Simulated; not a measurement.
# MgO (Fm-3m): V_O, q = +1

Aim: the structure, spin and electronic states of V_O in MgO (Fm-3m) with charge +1. The model is a cell of 54 host atoms with 1 O taken out.

Method: plane-wave PAW DFT, r2SCAN; relaxation and single points of a defect supercell at fixed charge in a uniform background.

## (1) The starting structure

The cell holds 53 atoms: 27 Mg and 26 O. Its edges and angles: a = 9.059 Å, b = 9.059 Å, c = 9.059 Å, α = 60.0°, β = 60.0°, γ = 60.0°. It derives from MgO (space group Fm-3m). Nearest the centre at fractional (0.500, 0.500, 0.500): Mg46 at 2.14 Å, Mg50 at 2.14 Å, Mg34 at 2.14 Å, Mg28 at 2.14 Å, Mg44 at 2.14 Å, Mg32 at 2.14 Å, O29 at 3.02 Å, O12 at 3.02 Å. The cell carries charge +1.

Coordinates:

```xyz
53
Lattice="0.0000 6.4059 6.4059 6.4059 0.0000 6.4059 6.4059 6.4059 0.0000" Properties=species:S:1:pos:R:3 pbc="T T T"
Mg    0.0000    0.0000    0.0000
O     2.1353    2.1353    2.1353
Mg    2.1353    2.1353    0.0000
O     4.2706    4.2706    2.1353
Mg    4.2706    4.2706    0.0000
O     6.4059    6.4059    2.1353
Mg    2.1353    0.0000    2.1353
O     4.2706    2.1353    4.2706
Mg    4.2706    2.1353    2.1353
O     6.4059    4.2706    4.2706
Mg    6.4059    4.2706    2.1353
O     8.5412    6.4059    4.2706
Mg    4.2706    0.0000    4.2706
O     6.4059    2.1353    6.4059
Mg    6.4059    2.1353    4.2706
O     8.5412    4.2706    6.4059
Mg    8.5412    4.2706    4.2706
O    10.6765    6.4059    6.4059
Mg    0.0000    2.1353    2.1353
O     2.1353    4.2706    4.2706
Mg    2.1353    4.2706    2.1353
O     4.2706    6.4059    4.2706
Mg    4.2706    6.4059    2.1353
O     6.4059    8.5412    4.2706
Mg    2.1353    2.1353    4.2706
O     4.2706    4.2706    6.4059
Mg    4.2706    4.2706    4.2706
Mg    6.4059    6.4059    4.2706
O     8.5412    8.5412    6.4059
Mg    4.2706    2.1353    6.4059
O     6.4059    4.2706    8.5412
Mg    6.4059    4.2706    6.4059
O     8.5412    6.4059    8.5412
Mg    8.5412    6.4059    6.4059
O    10.6765    8.5412    8.5412
Mg    0.0000    4.2706    4.2706
O     2.1353    6.4059    6.4059
Mg    2.1353    6.4059    4.2706
O     4.2706    8.5412    6.4059
Mg    4.2706    8.5412    4.2706
O     6.4059   10.6765    6.4059
Mg    2.1353    4.2706    6.4059
O     4.2706    6.4059    8.5412
Mg    4.2706    6.4059    6.4059
O     6.4059    8.5412    8.5412
Mg    6.4059    8.5412    6.4059
O     8.5412   10.6765    8.5412
Mg    4.2706    4.2706    8.5412
O     6.4059    6.4059   10.6765
Mg    6.4059    6.4059    8.5412
O     8.5412    8.5412   10.6765
Mg    8.5412    8.5412    8.5412
O    10.6765   10.6765   10.6765
```

Known beforehand: the electronic dielectric constant, 3.24, and the static one, 10.37, from a response run on this crystal (DFPT, PBEsol) at that run's own cell.

The relaxed host is scaled by +1.5 % along all axes; the dielectric constants are those of the unstrained host.

The cell's shortest repeat is 9.1 Å.

The run is spin-polarised, with the moment locked to 1 μB.

## (2) Relaxation, r2SCAN

Random displacements of about 0.05 Å break the site symmetry at the start, so that the relaxation can reach a distorted minimum if there is one. Forces are taken at one point at (¼, ¼, ¼). The cell holds 1 electron fewer than the neutral one, with a uniform background that keeps it neutral on the whole. The electron count is odd, so at least one spin is unpaired; this run locks the moment at 1 μB.

File qp1_M1.relax/input.yaml:

```yaml
crystal:
  lattice:
    - [0.0, 2.13530385, 2.13530385]
    - [2.13530385, 0.0, 2.13530385]
    - [2.13530385, 2.13530385, 0.0]
  atoms:
    - { symbol: Mg, position: [0.0, 0.0, 0.0] }
    - { symbol: O, position: [0.5, 0.5, 0.5] }
  supercell: [3, 3, 3]
  defects: [{ vacancy: 27 }]
total_charge: 1
basis:
  ecutwfc: 500
  xc_grid: 2
hamiltonian:
  xc: r2scan
  pseudopotentials: { kind: paw, paw: { folder: soft_1 } }
kpoints:
  mp_grid: { grid: [1, 1, 1], shift: [0.25, 0.25, 0.25] }
magnetization:
  spin_polarized: true
  initial_magnetization: 1
  spin_locking: { lock_magnetization: hard }
scf:
  occupations: { method: fixed }
  max_iter: 60
output:
  forces: true
  charged_corrections: { epsilon: 3.24, static_epsilon: 10.37 }
relax:
  f_tol: 0.02
  max_steps: 80
  random_displacement: { amplitude: 0.05, seed: 774 }
checkpoint:
  write: "../qp1_M1.relax.run"
  compress: false
  write_wavefunctions: true
  write_every: 100000
```

On the command line:

```
> dft run input.yaml --threads 4 --pin off --max-ram 7536MiB --backend cpu --events-out ev --progress --plain --runs-dir out
```

Numbers of over 12 decimals in the logs are rounded to 6 here.

What it wrote:

```text
[... repeated set-up lines and file paths are left out, and long positions are rounded to six places ...]
Warning: This run holds its total moment fixed (magnetization.spin_locking.lock_magnetization: hard) and mixes its density by anderson or broyden (scf.mixing.algorithm, typed or taken by auto). [...]
Engine: dft, aarch64-unknown-linux-gnu
Pseudopotentials: kind: paw
Pseudopotential: Mg, paw, valence charge 10, recommended cutoff 500 eV (meta_gga), soft_1/Mg.paw
Pseudopotential: O, paw, valence charge 6, recommended cutoff 500 eV (meta_gga), soft_1/O.paw
Functional definition: r2SCAN
  parameter k0 = 0.174
  parameter k1 = 0.065
  parameter a1 = 4.9479
  exchange = r2scan_x(k0 = k0, k1 = k1, a1 = a1)
  correlation = r2scan_c
Crystal: 53 atoms, lattice volume = 525.742 Å³
Basis set: ecut = 500 eV, 13371 PW (Γ), exchange–correlation on 144×144×144 points (8 copies of the dense FFT grid, shifted against one another)
Bands: 266, of which v1, the nominal top of the filled ones, is band 213 counted from 1 (212 counted from 0)
Symmetry: 1 space group operations
k-points: 1
Non-local potential: Mg, projectors of the file, l = 0: 3, l = 1: 2, l = 2: 1
Non-local potential: O, projectors of the file, l = 0: 2, l = 1: 2, l = 2: 1
PAW form: soft (Blöchl's): semilocal exchange-correlation on the pseudo side does not see the compensation charge
PAW frozen core: Mg, regenerated for the run's functional (the file was generated under x = pbe(κ = 0.804, μ = 0.219515), c = pbe(β = 0.066725))
PAW frozen core: O, regenerated for the run's functional (the file was generated under x = pbe(κ = 0.804, μ = 0.219515), c = pbe(β = 0.066725))
PAW one-centre angular grid: Mg, 302 points (default); XC on 224 Gauss nodes
PAW one-centre angular grid: O, 302 points (default); XC on 160 Gauss nodes
Initial density: superposition of atomic densities (chi_scale 0.1, normalization cell, long waves kept (reshape's long-wave potential 0.30 eV rms))
Starting moments: Σ|m| = 1 μB on 53 of 53 sites
Initial wavefunctions: pseudopotential atomic-orbital guess
Functional: x = r2scan, c = r2scan; τ floored in thin density (d = 2e-4 eV/Å³)
SCF iter   1: F=—  HF=-66878.513844 eV  |F-HF|=—  |Δ(HF+E_count)|=         —  Δρ=4.32e-2 (↑3.94e-2 ↓4.32e-2)  dr2=1.87e1  dr2_τ=3.65e-1  dr2_m=7.52e-2  M=1.000 μB ∫|m|=1.055 μB  β_m=1.20  ethr=3.10e-3  ⟨swp⟩=5.0  Hψ=1520  notcnv=0  defer=102
preconditioner: auto → Resta (q_TF=auto, 2.633 Å⁻¹)  ε∞=3.1  [insulator: Δε(μ)=1.487 eV  Ē_g=16.289 eV  n_scr=168 (ndim 8)  ℏωp=23.4 eV  f_vac=0.000  ε∞_Penn≈3.1]
spin=Collinear: Resta preconditioning applied to the charge; magnetization (m = ρ↑ − ρ↓) channel mixes plain (no charge-response kernel on spin).
SCF iter   2: F=—  HF=-66884.091404 eV  |F-HF|=—  |Δ(HF+E_count)|=    5.58e0  Δρ=2.89e-2 (↑2.89e-2 ↓2.82e-2)  dr2=9.78e0  dr2_τ=8.65e-2  dr2_m=2.12e-3  M=1.000 μB ∫|m|=1.136 μB  β_m=1.20  ethr=3.10e-3  ⟨swp⟩=4.0  Hψ=1003  notcnv=0  defer=101  κ⁻¹=1.0e0(r=1)
SCF iter   3: F=—  HF=-66887.982356 eV  |F-HF|=—  |Δ(HF+E_count)|=    3.89e0  Δρ=8.96e-3 (↑8.15e-3 ↓8.96e-3)  dr2=1.05e0  dr2_τ=2.70e-2  dr2_m=8.95e-3  M=1.000 μB ∫|m|=1.107 μB  β_m=1.20  ethr=2.30e-3  ⟨swp⟩=2.0  Hψ=881  notcnv=0  defer=99  κ⁻¹=8.9e-2(r=2)
SCF iter   4: F=—  HF=-66889.028153 eV  |F-HF|=—  |Δ(HF+E_count)|=    1.05e0  Δρ=4.45e-3 (↑4.03e-3 ↓4.45e-3)  dr2=1.57e-1  dr2_τ=3.03e-3  dr2_m=1.69e-3  M=1.000 μB ∫|m|=1.100 μB  β_m=1.20  ethr=2.48e-4  ⟨swp⟩=3.0  Hψ=817  notcnv=0  defer=103  κ⁻¹=9.9e-3(r=3)
SCF iter   5: F=—  HF=-66889.094831 eV  |F-HF|=—  |Δ(HF+E_count)|=   6.67e-2  Δρ=2.14e-3 (↑2.14e-3 ↓1.84e-3)  dr2=3.60e-2  dr2_τ=6.18e-4  dr2_m=7.74e-4  M=1.000 μB ∫|m|=1.095 μB  β_m=1.20  ethr=3.69e-5  ⟨swp⟩=3.0  Hψ=865  notcnv=0  defer=103  κ⁻¹=3.9e-3(r=4)
SCF iter   6: F=—  HF=-66889.121047 eV  |F-HF|=—  |Δ(HF+E_count)|=   2.62e-2  Δρ=4.93e-4 (↑4.88e-4 ↓4.93e-4)  dr2=2.17e-3  dr2_τ=7.29e-5  dr2_m=4.40e-5  M=1.000 μB ∫|m|=1.093 μB  β_m=1.20  ethr=8.48e-6  ⟨swp⟩=3.0  Hψ=867  notcnv=0  defer=103  κ⁻¹=3.0e-4(r=5)
SCF iter   7: F=—  HF=-66889.125642 eV  |F-HF|=—  |Δ(HF+E_count)|=   4.60e-3  Δρ=2.93e-4 (↑2.92e-4 ↓2.93e-4)  dr2=6.10e-4  dr2_τ=2.78e-5  dr2_m=3.95e-6  M=1.000 μB ∫|m|=1.095 μB  β_m=1.20  ethr=5.11e-7  ⟨swp⟩=2.0  Hψ=897  notcnv=0  defer=103  κ⁻¹=6.4e-5(r=6)
SCF iter   8: F=—  HF=-66889.127697 eV  |F-HF|=—  |Δ(HF+E_count)|=   2.05e-3  Δρ=1.58e-4 (↑1.54e-4 ↓1.58e-4)  dr2=1.70e-4  dr2_τ=7.80e-6  dr2_m=5.62e-7  M=1.000 μB ∫|m|=1.095 μB  β_m=1.20  ethr=1.44e-7  ⟨swp⟩=2.0  Hψ=863  notcnv=0  defer=103  κ⁻¹=6.8e-6(r=7)
SCF iter   9: F=—  HF=-66889.128257 eV  |F-HF|=—  |Δ(HF+E_count)|=   5.60e-4  Δρ=3.65e-5 (↑3.65e-5 ↓3.40e-5)  dr2=9.56e-6  dr2_τ=3.62e-7  dr2_m=5.87e-7  M=1.000 μB ∫|m|=1.095 μB  β_m=1.20  ethr=3.99e-8  ⟨swp⟩=2.0  Hψ=861  notcnv=0  defer=103  κ⁻¹=1.5e-6(r=8)
SCF iter  10: F=—  HF=-66889.128274 eV  |F-HF|=—  |Δ(HF+E_count)|=   1.78e-5  Δρ=1.93e-5 (↑1.91e-5 ↓1.93e-5)  dr2=2.21e-6  dr2_τ=9.58e-8  dr2_m=5.51e-8  M=1.000 μB ∫|m|=1.095 μB  β_m=1.20  ethr=2.25e-9  ⟨swp⟩=3.5  Hψ=1392  notcnv=0  κ⁻¹=2.8e-7(r=8)
SCF iter  11: F=-66889.128286 eV  HF=-66889.128282 eV  |F-HF|=4.28e-6  |Δ(HF+E_count)|=   7.53e-6  Δρ=1.22e-5 (↑1.22e-5 ↓1.21e-5)  dr2=9.08e-7  dr2_τ=4.16e-8  dr2_m=4.08e-9  M=1.000 μB ∫|m|=1.095 μB  ethr=5.19e-10  ⟨swp⟩=3.0  Hψ=1082  notcnv=0
SCF 1 converged in 11 iterations: F = -66889.128286 eV  dr2 = 9.08e-7
  greatest PAW one-centre occupation: 1.000 electrons in one spin orbital (limit 2), on the Mg atom at site 6 (counted from 0), in its partial waves of l = 0
relax step   1: F+E_penalty+E_count = -66889.12828630 eV  Δ(F+E_penalty+E_count) = +0.000e0 eV  max|allowed force component| = 2.002e0 eV/Å  Δτ_max = 0.0000 Å  (11 SCF iters, dr2 threshold 1.00e-5 eV, accepted)
[... the SCF cycles and remarks between the steps are left out from here to the last step ...]
relax step   2: F+E_penalty+E_count = -66890.17644439 eV  Δ(F+E_penalty+E_count) = -1.048e0 eV  max|allowed force component| = 6.068e-1 eV/Å  Δτ_max = 0.1394 Å  (7 SCF iters, dr2 threshold 1.00e-4 eV, accepted)
relax step   3: F+E_penalty+E_count = -66890.44353087 eV  Δ(F+E_penalty+E_count) = -2.671e-1 eV  max|allowed force component| = 3.513e-2 eV/Å  Δτ_max = 0.0555 Å  (7 SCF iters, dr2 threshold 2.30e-5 eV, accepted)
SCF iter   1: F=—  HF=-66890.443515 eV  |F-HF|=—  |Δ(HF+E_count)|=         —  Δρ=1.66e-4 (↑1.54e-4 ↓1.66e-4)  dr2=3.38e-4  dr2_τ=5.87e-4  dr2_m=2.05e-6  M=1.000 μB ∫|m|=1.076 μB  β_m=1.20  ethr=8.88e-7  ⟨swp⟩=5.0  Hψ=1002  notcnv=0  defer=103
SCF iter   2: F=—  HF=-66890.443443 eV  |F-HF|=—  |Δ(HF+E_count)|=   7.19e-5  Δρ=1.17e-4 (↑1.17e-4 ↓1.15e-4)  dr2=1.88e-4  dr2_τ=3.14e-6  dr2_m=3.91e-8  M=1.000 μB ∫|m|=1.076 μB  β_m=1.20  ethr=7.96e-8  ⟨swp⟩=2.0  Hψ=966  notcnv=0  defer=103  κ⁻¹=1.0e0(r=1)
SCF iter   3: F=—  HF=-66890.443456 eV  |F-HF|=—  |Δ(HF+E_count)|=   1.27e-5  Δρ=5.26e-5 (↑4.96e-5 ↓5.26e-5)  dr2=3.82e-5  dr2_τ=6.70e-7  dr2_m=8.70e-8  M=1.000 μB ∫|m|=1.076 μB  β_m=1.20  ethr=4.42e-8  ⟨swp⟩=2.0  Hψ=782  notcnv=0  defer=98  κ⁻¹=9.4e-2(r=2)
SCF iter   4: F=—  HF=-66890.444015 eV  |F-HF|=—  |Δ(HF+E_count)|=   5.60e-4  Δρ=1.41e-5 (↑1.24e-5 ↓1.41e-5)  dr2=2.02e-6  dr2_τ=2.56e-8  dr2_m=1.80e-8  M=1.000 μB ∫|m|=1.076 μB  β_m=1.20  ethr=8.99e-9  ⟨swp⟩=2.0  Hψ=859  notcnv=0  defer=98  κ⁻¹=1.4e-3(r=3)
SCF iter   5: F=—  HF=-66890.444016 eV  |F-HF|=—  |Δ(HF+E_count)|=   8.44e-7  Δρ=8.66e-6 (↑8.66e-6 ↓7.12e-6)  dr2=6.50e-7  dr2_τ=1.06e-8  dr2_m=1.17e-8  M=1.000 μB ∫|m|=1.076 μB  β_m=1.20  ethr=4.75e-10  ⟨swp⟩=2.0  Hψ=723  notcnv=0  defer=98  κ⁻¹=6.5e-4(r=4)
SCF iter   6: F=—  HF=-66890.444017 eV  |F-HF|=—  |Δ(HF+E_count)|=   2.92e-7  Δρ=4.28e-6 (↑3.70e-6 ↓4.28e-6)  dr2=1.75e-7  dr2_τ=3.12e-9  dr2_m=1.60e-9  M=1.000 μB ∫|m|=1.076 μB  β_m=1.20  ethr=1.53e-10  ⟨swp⟩=2.0  Hψ=586  notcnv=0  defer=98  κ⁻¹=1.3e-4(r=5)
SCF iter   7: F=—  HF=-66890.444017 eV  |F-HF|=—  |Δ(HF+E_count)|=   7.61e-8  Δρ=1.17e-6 (↑1.17e-6 ↓1.04e-6)  dr2=1.36e-8  dr2_τ=4.58e-10  dr2_m=4.51e-10  M=1.000 μB ∫|m|=1.076 μB  β_m=1.20  ethr=2.35e-11  ⟨swp⟩=3.5  Hψ=1391  notcnv=0  κ⁻¹=2.9e-5(r=6)
SCF iter   8: F=-66890.444017 eV  HF=-66890.444017 eV  |F-HF|=6.64e-9  |Δ(HF+E_count)|=   1.07e-8  Δρ=5.96e-7 (↑5.96e-7 ↓5.72e-7)  dr2=3.26e-9  dr2_τ=8.93e-11  dr2_m=9.40e-12  M=1.000 μB ∫|m|=1.076 μB  ethr=3.19e-12  ⟨swp⟩=2.5  Hψ=966  notcnv=0
SCF 4 converged in 8 iterations: F = -66890.444017 eV  dr2 = 3.26e-9
relax step   4: F+E_penalty+E_count = -66890.44401667 eV  Δ(F+E_penalty+E_count) = -4.858e-4 eV  max|allowed force component| = 1.429e-3 eV/Å  Δτ_max = 0.0039 Å  (8 SCF iters, accepted)
NSCF: frozen V_eff on 1 k-points
the band table was solved once a step of the walk had ended and its energy, with any forces and stress, was formed, with the checks that follow a solve (2180 applications of the Hamiltonian). They found nothing against the state; [...]
iter 1 solved again at ethr=1.00e-12 eV; its pass at ethr=3.10e-3 eV (dr2=3.27e-9 eV) is discarded
SCF iter   1: F=—  HF=-66890.444017 eV  |F-HF|=—  |Δ(HF+E_count)|=         —  Δρ=5.97e-7 (↑5.97e-7 ↓5.73e-7)  dr2=3.26e-9  dr2_τ=8.98e-11  dr2_m=9.42e-12  M=1.000 μB ∫|m|=1.076 μB  β_m=1.20  ethr=1.00e-12  ⟨swp⟩=2.5  Hψ=1930  notcnv=0
SCF iter   2: F=-66890.444017 eV  HF=-66890.444017 eV  |F-HF|=3.64e-9  |Δ(HF+E_count)|=   3.36e-9  Δρ=4.33e-7 (↑4.27e-7 ↓4.33e-7)  dr2=1.81e-9  dr2_τ=4.77e-11  dr2_m=5.25e-13  M=1.000 μB ∫|m|=1.076 μB  ethr=1.00e-12  ⟨swp⟩=2.0  Hψ=925  notcnv=0
SCF 5 converged in 2 iterations: F = -66890.444017 eV  dr2 = 1.81e-9
NSCF: frozen V_eff on 1 k-points
the band table was solved once a step of the walk had ended and its energy, with any forces and stress, was formed, with the checks that follow a solve (1554 applications of the Hamiltonian). They found nothing against the state; [...]
SCF converged after 2 iterations
Stability not checked: this state was not tested for a lower state beside it, because the mixer in use, unlike msr1, does not test its closes by its own steps (another_mixer; see scf.mixing.algorithm and scf.lower_state_search)
Magnetization: 1.0000 μB (213.0000 up, 212.0000 down)
Absolute magnetization: 1.0700 μB (∫|ρ↑−ρ↓|, with the PAW one-centre terms)
Spin contamination: 0.0021 ħ² per cell (⟨S²⟩ above its minimum at these occupations)
Per-site moments (μB) at R_I (Å): [(3.831471431410465e-5, 0.875426), (0.000464764, 0.879469), (0.000991948, 0.879482), [... 50 left out ...]
Free energy (F): -66890.444017 eV
Harris-Foulkes:  -66890.444017 eV  (|F-HF|=3.64e-9)
Internal energy: -66890.444017 eV  (E = F + TS)
E sigma→0 (E₀):  -66890.444017 eV
Fermi energy:    8.913025 (↑ 8.913025, ↓ 6.956661) eV
--- Per-component energies (eV) ---
  E_band       = -8739.957125
  E_kinetic    = 6385.706002
  E_local      = -47047.185382  (includes V_loc(G=0)·N_el)
  E_nonlocal   = 6604.986812
  E_hartree    = 15767.036966
  E_xc         = -2572.124258
  E_vxc        = -3707.169245  (∫ρ·V_xc dr)
  E_paw        = -12506.285473  (= ΣΔE_a)
  E_vpaw       = -2748.755078  (= ΣTr[D̂ρ^β])
  E_aug_tail   = 0.005508  (compensation charges beyond the density's cutoff)
  E_vtau       = 238.380641  (kinetic-family band-sum trace: ∫τ·v_τ [+ j·A + Jᵃ·Aᵃ] dr)
  E_ewald      = -33521.046104
  E_core_change = -1.538087  (= ΣΔE_core)
  E_smearing   = -0.000000  (= −TS)
  E_closure    = -0.000000  (closes the sum)
  E_deformation_potential = 17.349371  (in the stress; not in F)
  Σ components = -66890.444017   (vs F -66890.444017, Δ=0.00e0)
--- Forces (eV/Å), atoms counted from 1 ---
  atom   1  Mg    -0.00023316    -0.00047402    -0.00030652
  atom   2  O      0.00030262    -0.00017187     0.00022314
  [... 9 atoms left out ...]
  atom  12  O     -0.00107630    -0.00011468     0.00020661
  [... 3 atoms left out ...]
  atom  16  O     -0.00123859     0.00004157    -0.00044519
  [... 11 atoms left out ...]
  atom  28  Mg     0.00018003    -0.00019948     0.00050311
  atom  29  O      0.00009709    -0.00027983     0.00008100
  [... 1 atom left out ...]
  atom  31  O     -0.00019095    -0.00044482    -0.00074728
  atom  32  Mg    -0.00075477    -0.00110330     0.00097104
  [... 1 atom left out ...]
  atom  34  Mg     0.00023888    -0.00010246    -0.00024390
  [... 9 atoms left out ...]
  atom  44  Mg     0.00083836     0.00048401     0.00080609
  [... 1 atom left out ...]
  atom  46  Mg    -0.00045053    -0.00101123    -0.00047604
  [... 3 atoms left out ...]
  atom  50  Mg    -0.00119518     0.00079014    -0.00110533
  [... 3 atoms left out ...]
  max |Σ_I F_I| component: 1.27e-2 eV/Å
--- Charged-cell corrections in eV (Makov–Payne, q = +1.000 e, ε = 10.370) ---
  F (periodic)     = -66890.444017  (uncorrected; the corrections below are reported, never added to it)
  E_corr1          = +0.248461  (monopole, q²α_M/2εL)
  F Makov-Payne    = -66890.195556  (F + E_corr1; no measured alignment; for a localised charge, not one spread in a band: unchecked)
  no potential alignment in this run, which stands beside a crystal: run the host's input off dft write-host-input, and read the two finished runs by dft place-levels (neither reads a slab, a wire or a sheet, whose cell leaves a vacuum)
--- Band table (eV) ---
  k-point 0 ↑: bands = ["-68.1850", "-68.1840", "-68.1837", "-68.1836", [... 258 left out ...] "20.0629", "20.1887", "20.1889", "20.3081"]
  k-point 0 ↓: bands = ["-68.1782", "-68.1773", "-68.1770", "-68.1769", [... 258 left out ...] "20.0851", "20.2009", "20.2011", "20.3138"]
--- Relaxed structure (4 steps of the walk, 4 accepted, 0 SCFs on fresh bases) ---
  F+E_penalty+E_count = -66890.44401667 eV   max|allowed force component| = 1.429e-3 eV/Å
  atoms:
    - { symbol: Mg, position: [-0.000187, -4.0110323850186326e-5, -0.000102] }
    - { symbol: O, position: [0.166225, 0.166372, 0.166311] }
    [... 9 atoms left out ...]
    - { symbol: O, position: [0.168992, 0.499968, 0.830705] }
    [... 3 atoms left out ...]
    - { symbol: O, position: [0.168983, 0.830781, 0.499908] }
    [... 11 atoms left out ...]
    - { symbol: Mg, position: [0.324275, 0.324412, 0.675363] }
    - { symbol: O, position: [0.499840, 0.499991, 0.830629] }
    [... 1 atom left out ...]
    - { symbol: O, position: [0.499810, 0.830770, 0.169100] }
    - { symbol: Mg, position: [0.324266, 0.675407, 0.324396] }
    [... 1 atom left out ...]
    - { symbol: Mg, position: [0.324336, 0.675503, 0.675437] }
    [... 9 atoms left out ...]
    - { symbol: Mg, position: [0.675266, 0.324419, 0.324351] }
    [... 1 atom left out ...]
    - { symbol: Mg, position: [0.675352, 0.324504, 0.675437] }
    [... 3 atoms left out ...]
    - { symbol: Mg, position: [0.675331, 0.675534, 0.324427] }
    [... 3 atoms left out ...]
```

The job ended after 2.3 min (4 threads of Arm Neoverse V1, shared host; peak memory 2.4 GiB; 8.7 min of CPU time).

The steps of the relaxation:

```
step  energy less that of the first step (eV)  largest force component (eV/Å)
   1                                   0.0000                          2.0022
   2                                  -1.0482                          0.6068
   3                                  -1.3152                          0.0351
   4                                  -1.3157                          0.0014
```

The atoms that moved most (Å, from the sites as typed, ahead of the random displacement, the mean shift of all atoms taken out):

```
atom      dx      dy      dz  length
Mg50   0.001   0.000   0.114   0.114
Mg44  -0.114  -0.001  -0.001   0.114
Mg46   0.001   0.114   0.001   0.114
Mg28  -0.001   0.000  -0.114   0.114
Mg34   0.114   0.000   0.000   0.114
Mg32   0.000  -0.113  -0.001   0.113
 O45   0.000  -0.017  -0.016   0.023
 O29  -0.016  -0.016   0.000   0.023
```

The largest force component ends at 0.0014 eV/Å, within the tolerance of 0.02 eV/Å. The energy fell by 1.32 eV, counted from the randomly displaced start.

The atoms nearest to the centre after the run:

```
atom  distance (Å)
Mg46         2.247
Mg50         2.248
Mg34         2.248
Mg44         2.250
Mg28         2.250
Mg32         2.251
 O45         2.994
 O29         2.995
 O33         2.995
 O39         2.996
 O43         2.997
 O24         2.997
 O31         2.997
 O12         2.997
 O16         2.998
 O22         2.998
```

(Part 1 of 2 ends here.)

[Logs are printed without paths, hosts, clocks, repeated set-up lines and the standing remarks that a program may print on its own settings, such as how far it seeks lower states.]

[Hosts, paths, dates, database ids (printed as entryN), source tags and the programs' standing remarks are cut or masked in the printed files.]

[A defect's name tells the site on which it was built; relaxed atoms can leave that site.]

[For some hosts the program warned that the k-mesh of the response run may be too coarse for force constants and the static dielectric constant; such warnings are not shown here.]
